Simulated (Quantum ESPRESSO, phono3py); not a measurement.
# MgO (Fm-3m): thermal conductivity from displaced supercells, part 3 of 11

Aim: the lattice thermal conductivity of MgO, from forces on displaced supercells.

Experimental results on record:
- thermal conductivity 60 W/m/K near room temperature (given in “Combining the AFLOW GIBBS and Elastic Libraries to efficiently and robustly screen thermo-mechanical properties of solids”, 2017, arXiv:1611.05714)
- thermal conductivity 60 W/m/K near room temperature (given in “Predicting the lattice thermal conductivity of solids by solving the Boltzmann transport equation: AFLOW - AAPL an automated, accurate and efficient framework”, 2017, arXiv:1611.05481)

Quantum ESPRESSO 7.5 and phono3py 4.10.0; DFT LDA, scalar-relativistic, plane waves, GBRV ultrasoft pseudopotentials (the session's first sound run).

So far. Step 2 (Probe on a coarse mesh): The start is under -6.3 GPa at this level and looks like an insulator or semiconductor on this mesh. Step 3 (Relaxation): After the last step pw.x solved the final cell once more on a basis chosen for it, which moves the energy without moving the atoms. The relaxed cell has a = 4.162 Å (conventional setting).

The database entry behind the starting cell differs from later determinations by our own check (about 0.1 % long), so it need not match the best structure at ambient conditions.

## (4) Self-consistent run

A tight ground state at this cell gives the energy of this member; its pressure is the stress at this cutoff, which can carry an offset from the finite basis.

Input file scf.in:

```
&CONTROL
  calculation = 'scf'
  prefix      = 'x'
  outdir      = './tmp'
  pseudo_dir  = './pseudo'
  tprnfor     = .true.
  tstress     = .true.
/
&SYSTEM
  ibrav       = 0
  nat         = 2
  ntyp        = 2
  ecutwfc     = 45.0
  ecutrho     = 270.0
  occupations = 'fixed'
  nbnd        = 10
/
&ELECTRONS
  conv_thr         = 1.0d-12
  mixing_beta      = 0.7
  electron_maxstep = 100
/
ATOMIC_SPECIES
 Mg     24.3050  Mg.upf
 O      15.9990  O.upf
CELL_PARAMETERS angstrom
     0.000000000    2.081000000    2.081000000
     2.081000000    0.000000000    2.081000000
     2.081000000    2.081000000    0.000000000
ATOMIC_POSITIONS crystal
 Mg     0.000000000   0.000000000   0.000000000
 O      0.500000000   0.500000000   0.500000000
K_POINTS automatic
 12 12 12 0 0 0
```

Started as:

```sh
$ OMP_NUM_THREADS=1 mpirun -n 8 pw.x -nk 8 -in scf.in > scf.out
```

The program printed:

```text
[banner, memory and clock lines left out]
Program PWSCF v.7.5

     Message from routine setup:
     using ibrav=0 with symmetry is DISCOURAGED, use correct ibrav instead

     G-vector sticks info

     bravais-lattice index     =            0
     lattice parameter (alat)  =       5.5614  a.u.
     unit-cell volume          =     121.6306 (a.u.)^3
     number of atoms/cell      =            2
     number of atomic types    =            2
     number of electrons       =        16.00
     number of Kohn-Sham states=           10
     kinetic-energy cutoff     =      45.0000  Ry
     charge density cutoff     =     270.0000  Ry
     scf convergence threshold =      1.0E-12
     mixing beta               =       0.7000
     number of iterations used =            8  plain     mixing
     Exchange-correlation= SLA  PZ   NOGX NOGC
                           (   1   1   0   0   0   0   0)

     celldm(1)=   5.561423  celldm(2)=   0.000000  celldm(3)=   0.000000
     celldm(4)=   0.000000  celldm(5)=   0.000000  celldm(6)=   0.000000

     crystal axes: (cart. coord. in units of alat)
               a(1) = (   0.000000   0.707107   0.707107 )
               a(2) = (   0.707107   0.000000   0.707107 )
               a(3) = (   0.707107   0.707107   0.000000 )

     reciprocal axes: (cart. coord. in units 2 pi/alat)
               b(1) = ( -0.707107  0.707107  0.707107 )
               b(2) = (  0.707107 -0.707107  0.707107 )
               b(3) = (  0.707107  0.707107 -0.707107 )

     PseudoPot. # 1 for Mg read from file:
     ./pseudo/Mg.upf
     Pseudo is Ultrasoft, Zval = 10.0
     Using radial grid of  821 points,  7 beta functions with:
                l(1) =   0
                l(2) =   0
                l(3) =   0
                l(4) =   1
                l(5) =   1
                l(6) =   2
                l(7) =   2
     Q(r) pseudized with  8 coefficients,  rinner =    1.200   1.200   1.200
                                                       1.200   1.200

     PseudoPot. # 2 for O  read from file:
     ./pseudo/O.upf
     Pseudo is Ultrasoft + core correction, Zval =  6.0
     Using radial grid of  737 points,  5 beta functions with:
                l(1) =   0
                l(2) =   0
                l(3) =   1
                l(4) =   1
                l(5) =   2
     Q(r) pseudized with  8 coefficients,  rinner =    0.900   0.900   0.900
                                                       0.900   0.900

     atomic species   valence    mass     pseudopotential
     Mg               10.00    24.30500     Mg( 1.00)
     O                 6.00    15.99900     O ( 1.00)

     48 Sym. Ops., with inversion, found

   Cartesian axes

     site n.     atom                  positions (alat units)
         1        Mg     tau(   1) = (   0.0000000   0.0000000   0.0000000  )
         2        O      tau(   2) = (   0.7071068   0.7071068   0.7071068  )

     number of k points=    72
                       cart. coord. in units 2pi/alat
        k(    1) = (   0.0000000   0.0000000   0.0000000), wk =   0.0011574
        k(    2) = (   0.0589256   0.0589256  -0.0589256), wk =   0.0092593
        k(    3) = (   0.1178511   0.1178511  -0.1178511), wk =   0.0092593
        k(    4) = (   0.1767767   0.1767767  -0.1767767), wk =   0.0092593
        k(    5) = (   0.2357023   0.2357023  -0.2357023), wk =   0.0092593
        k(    6) = (   0.2946278   0.2946278  -0.2946278), wk =   0.0092593
        k(    7) = (  -0.3535534  -0.3535534   0.3535534), wk =   0.0046296
        k(    8) = (   0.1178511   0.0000000  -0.0000000), wk =   0.0069444
        k(    9) = (   0.1767767   0.0589256  -0.0589256), wk =   0.0277778
        k(   10) = (   0.2357023   0.1178511  -0.1178511), wk =   0.0277778
        k(   11) = (   0.2946278   0.1767767  -0.1767767), wk =   0.0277778
        k(   12) = (   0.3535534   0.2357023  -0.2357023), wk =   0.0277778
        k(   13) = (  -0.2946278  -0.4124790   0.4124790), wk =   0.0277778
        k(   14) = (  -0.2357023  -0.3535534   0.3535534), wk =   0.0277778
        k(   15) = (  -0.1767767  -0.2946278   0.2946278), wk =   0.0277778
        k(   16) = (  -0.1178511  -0.2357023   0.2357023), wk =   0.0277778
[...]
k(   65) = (  -0.2357023  -0.4714045   0.7071068), wk =   0.0277778
        k(   66) = (  -0.1767767  -0.4124790   0.6481812), wk =   0.0555556
        k(   67) = (  -0.1178511  -0.3535534   0.5892557), wk =   0.0277778
        k(   68) = (  -0.1178511  -0.4714045   0.7071068), wk =   0.0277778
        k(   69) = (  -0.0589256  -0.4124790   0.6481812), wk =   0.0555556
        k(   70) = (   0.0000000  -0.3535534   0.5892557), wk =   0.0277778
        k(   71) = (  -0.7071068   0.2357023   0.0000000), wk =   0.0138889
        k(   72) = (  -0.7071068   0.3535534   0.0000000), wk =   0.0069444

     Dense  grid:     9185 G-vectors     FFT dimensions: (  30,  30,  30)

     Smooth grid:     4957 G-vectors     FFT dimensions: (  24,  24,  24)

     Check: negative core charge=   -0.000004

     Initial potential from superposition of free atoms

     starting charge      15.6998, renormalised to      16.0000
     Starting wfcs are    9 randomized atomic wfcs +    1 random wfcs

     per-process dynamical memory:    15.9 Mb

     Self-consistent Calculation

     iteration #  1     ecut=    45.00 Ry     beta= 0.70
     Davidson diagonalization with overlap
     ethr =  1.00E-02,  avg # of iterations =  4.4

     total energy              =    -157.46882385 Ry
     estimated scf accuracy    <       0.36302682 Ry

     iteration #  2     ecut=    45.00 Ry     beta= 0.70
     Davidson diagonalization with overlap
     ethr =  2.27E-03,  avg # of iterations =  2.3

     total energy              =    -157.56289943 Ry
     estimated scf accuracy    <       0.31495869 Ry

     iteration #  3     ecut=    45.00 Ry     beta= 0.70
     Davidson diagonalization with overlap
     ethr =  1.97E-03,  avg # of iterations =  2.1

     total energy              =    -157.62405275 Ry
     estimated scf accuracy    <       0.00177962 Ry

     iteration #  4     ecut=    45.00 Ry     beta= 0.70
     Davidson diagonalization with overlap
     ethr =  1.11E-05,  avg # of iterations =  2.5

     total energy              =    -157.62421012 Ry
     estimated scf accuracy    <       0.00011986 Ry

     iteration #  5     ecut=    45.00 Ry     beta= 0.70
     Davidson diagonalization with overlap
     ethr =  7.49E-07,  avg # of iterations =  2.2

     total energy              =    -157.62423064 Ry
     estimated scf accuracy    <       0.00000106 Ry

[...]
-63.4444 -30.8621 -30.8557 -30.8557  -9.1752   7.4229   7.8504   7.8504
    13.3860  22.6992

          k = 0.1179 0.1179-0.1179 (   610 PWs)   bands (ev):

   -63.4423 -30.8814 -30.8575 -30.8575  -8.9357   6.3499   7.7132   7.7132
    14.3355  21.3435

          k = 0.1768 0.1768-0.1768 (   610 PWs)   bands (ev):

   -63.4395 -30.9076 -30.8600 -30.8600  -8.5849   5.1430   7.5334   7.5334
    15.2330  20.4982

          k = 0.2357 0.2357-0.2357 (   613 PWs)   bands (ev):

   -63.4367 -30.9336 -30.8626 -30.8626  -8.2002   4.0674   7.3613   7.3613
    15.7393  20.3318

          k = 0.2946 0.2946-0.2946 (   610 PWs)   bands (ev):

   -63.4346 -30.9525 -30.8644 -30.8644  -7.8911   3.3170   7.2399   7.2399
    15.8774  20.5672

          k =-0.3536-0.3536 0.3536 (   610 PWs)   bands (ev):

   -63.4338 -30.9594 -30.8651 -30.8651  -7.7709   3.0456   7.1963   7.1963
    15.8883  20.7170

          k = 0.1179 0.0000-0.0000 (   613 PWs)   bands (ev):

   -63.4442 -30.8616 -30.8573 -30.8573  -9.1478   7.3688   7.7870   7.7870
    13.5317  22.3930

          k = 0.1768 0.0589-0.0589 (   610 PWs)   bands (ev):

   -63.4425 -30.8759 -30.8600 -30.8584  -8.9620   6.5728   7.6419   7.6711
    14.3091  21.2892

          k = 0.2357 0.1179-0.1179 (   617 PWs)   bands (ev):

   -63.4399 -30.8993 -30.8630 -30.8604  -8.6510   5.4823   7.4601   7.4878
    15.2458  20.3964

          k = 0.2946 0.1768-0.1768 (   613 PWs)   bands (ev):

   -63.4371 -30.9247 -30.8655 -30.8634  -8.2792   4.4191   7.2681   7.2918
    15.9204  20.1041

          k = 0.3536 0.2357-0.2357 (   616 PWs)   bands (ev):

   -63.4348 -30.9454 -30.8669 -30.8666  -7.9439   3.5939   7.0718   7.1779
    16.1778  20.3419

          k =-0.2946-0.4125 0.4125 (   616 PWs)   bands (ev):

   -63.4336 -30.9560 -30.8691 -30.8667  -7.7579   3.1760   6.9465   7.1437
    16.2223  20.6183

          k =-0.2357-0.3536 0.3536 (   615 PWs)   bands (ev):

   -63.4338 -30.9537 -30.8703 -30.8651  -7.7969   3.2641   6.9192   7.1968
    16.2250  20.5674

          k =-0.1768-0.2946 0.2946 (   614 PWs)   bands (ev):

   -63.4355 -30.9393 -30.8697 -30.8624  -8.0441   3.8356   6.9971   7.3261
[...]
k =-0.1179-0.2357 0.2357 (   618 PWs)   bands (ev):

   -63.4380 -30.9164 -30.8675 -30.8595  -8.4039   4.7587   7.1684   7.5023
[...]
k =-0.0589-0.1768 0.1768 (   613 PWs)   bands (ev):

[...]
k =-0.0000-0.1179 0.1179 (   610 PWs)   bands (ev):

[...]
k = 0.2357 0.0000-0.0000 (   605 PWs)   bands (ev):

[...]
k = 0.2946 0.0589-0.0589 (   614 PWs)   bands (ev):

[...]
k = 0.3536 0.1179-0.1179 (   617 PWs)   bands (ev):

[...]
k = 0.4125 0.1768-0.1768 (   619 PWs)   bands (ev):

[...]
k =-0.2357-0.4714 0.4714 (   624 PWs)   bands (ev):

[...]
k =-0.1768-0.4125 0.4125 (   616 PWs)   bands (ev):

[...]
k =-0.1179-0.3536 0.3536 (   614 PWs)   bands (ev):

[...]
k =-0.0589-0.2946 0.2946 (   616 PWs)   bands (ev):

[...]
k = 0.0000-0.2357 0.2357 (   616 PWs)   bands (ev):

[...]
k = 0.3536 0.0000 0.0000 (   632 PWs)   bands (ev):

[...]
k = 0.4125 0.0589-0.0589 (   618 PWs)   bands (ev):

[...]
k = 0.4714 0.1179-0.1179 (   621 PWs)   bands (ev):

[...]
k =-0.1768-0.5303 0.5303 (   620 PWs)   bands (ev):

[...]
k =-0.1179-0.4714 0.4714 (   628 PWs)   bands (ev):

[...]
k =-0.0589-0.4125 0.4125 (   622 PWs)   bands (ev):

[...]
k = 0.0000-0.3536 0.3536 (   624 PWs)   bands (ev):

[...]
k = 0.4714 0.0000-0.0000 (   624 PWs)   bands (ev):

[...]
k = 0.5303 0.0589-0.0589 (   626 PWs)   bands (ev):

[...]
k =-0.1179-0.5893 0.5893 (   623 PWs)   bands (ev):

[...]
k =-0.0589-0.5303 0.5303 (   625 PWs)   bands (ev):

[...]
k = 0.5893 0.0000-0.0000 (   620 PWs)   bands (ev):

[...]
k = 0.0000-0.5893 0.5893 (   624 PWs)   bands (ev):

[...]
k =-0.7071 0.0000 0.0000 (   636 PWs)   bands (ev):

[...]
k = 0.2357 0.1179 0.0000 (   612 PWs)   bands (ev):

[...]
k = 0.2946 0.1768-0.0589 (   613 PWs)   bands (ev):

[...]
k = 0.3536 0.2357-0.1179 (   619 PWs)   bands (ev):

[...]
k = 0.3536 0.1179 0.0000 (   615 PWs)   bands (ev):

[...]
k = 0.4125 0.1768-0.0589 (   620 PWs)   bands (ev):

[...]
k = 0.0000-0.2357 0.3536 (   621 PWs)   bands (ev):

[...]
k = 0.4714 0.1179-0.0000 (   624 PWs)   bands (ev):

[...]
k =-0.1179-0.5893 0.7071 (   625 PWs)   bands (ev):

[...]
k =-0.0589-0.5303 0.6482 (   627 PWs)   bands (ev):

[...]
k =-0.0000-0.4714 0.5893 (   628 PWs)   bands (ev):

[...]
k =-0.7071 0.1179-0.0000 (   626 PWs)   bands (ev):

[...]
k =-0.2357-0.4714 0.7071 (   624 PWs)   bands (ev):

   -63.4329 -30.9289 -30.8931 -30.8745  -7.7924   4.2003   5.9477   6.8199
    18.1271  18.9477

          k =-0.1768-0.4125 0.6482 (   629 PWs)   bands (ev):

   -63.4315 -30.9313 -30.9009 -30.8785  -7.6078   4.1330   5.4905   6.6317
    18.5193  19.5262

          k =-0.1179-0.3536 0.5893 (   628 PWs)   bands (ev):

   -63.4310 -30.9320 -30.9036 -30.8804  -7.5383   4.1304   5.3044   6.5571
    18.5639  19.9522

          k =-0.1179-0.4714 0.7071 (   625 PWs)   bands (ev):

   -63.4308 -30.9307 -30.9003 -30.8859  -7.5572   4.1353   5.6463   6.3551
    18.5510  19.1457

          k =-0.0589-0.4125 0.6482 (   623 PWs)   bands (ev):

   -63.4303 -30.9247 -30.9098 -30.8876  -7.4830   4.4072   5.1163   6.2487
    18.9224  19.8654

          k = 0.0000-0.3536 0.5893 (   627 PWs)   bands (ev):

   -63.4305 -30.9223 -30.9134 -30.8843  -7.5021   4.5230   4.9159   6.3742
    19.1705  19.6469

          k =-0.7071 0.2357 0.0000 (   628 PWs)   bands (ev):

   -63.4300 -30.9298 -30.9030 -30.8914  -7.4744   4.1714   5.5412   6.1375
    18.4109  19.4769

          k =-0.7071 0.3536 0.0000 (   616 PWs)   bands (ev):

   -63.4300 -30.9163 -30.9163 -30.8919  -7.4551   4.7956   4.7956   6.0271
    19.6079  20.2329

     highest occupied, lowest unoccupied level (ev):     7.9019   12.9386

!    total energy              =    -157.62423087 Ry
     estimated scf accuracy    <          9.2E-14 Ry

     The total energy is the sum of the following terms:
     one-electron contribution =     -85.20222588 Ry
     hartree contribution      =      47.40838235 Ry
     xc contribution           =     -23.92379618 Ry
     ewald contribution        =     -95.90659116 Ry

     convergence has been achieved in  10 iterations

     Forces acting on atoms (cartesian axes, Ry/au):

     atom    1 type  1   force =    -0.00000000    0.00000000    0.00000000
     atom    2 type  2   force =     0.00000000   -0.00000000   -0.00000000

     Total force =     0.000000     Total SCF correction =     0.000000

     Computing stress (Cartesian axis) and pressure

          total   stress  (Ry/bohr**3)                   (kbar)     P=       -0.05
  -0.00000033   0.00000000   0.00000000           -0.05        0.00        0.00
   0.00000000  -0.00000033  -0.00000000            0.00       -0.05       -0.00
   0.00000000  -0.00000000  -0.00000033            0.00       -0.00       -0.05

     XML data file, charge density, pseudopotentials, collected wavefunctions
```

Elapsed: 3.1 s, on 8 MPI ranks of Arm Neoverse N1, shared host; 24 s of CPU time.

This step gave:

```
volume per atom   : 9.012 Å³
pressure          : -0.005 GPa
gap on the k-mesh : 5.037 eV
```

On a basis chosen for the relaxed cell the pressure is -0.005 GPa, small enough for phonons.

(Part 3 of 11 ends here.)

[Logs are printed without paths, hosts, clocks, repeated set-up lines and the standing remarks that a program may print on its own settings, such as how far it seeks lower states.]

[Hosts, paths, dates, database ids (printed as entryN), source tags and the programs' standing remarks are cut or masked in the printed files.]

[A step with changed settings may run another functional than the one named; its input shows which.]

[Of the runs on displaced cells, only some may be shown.]
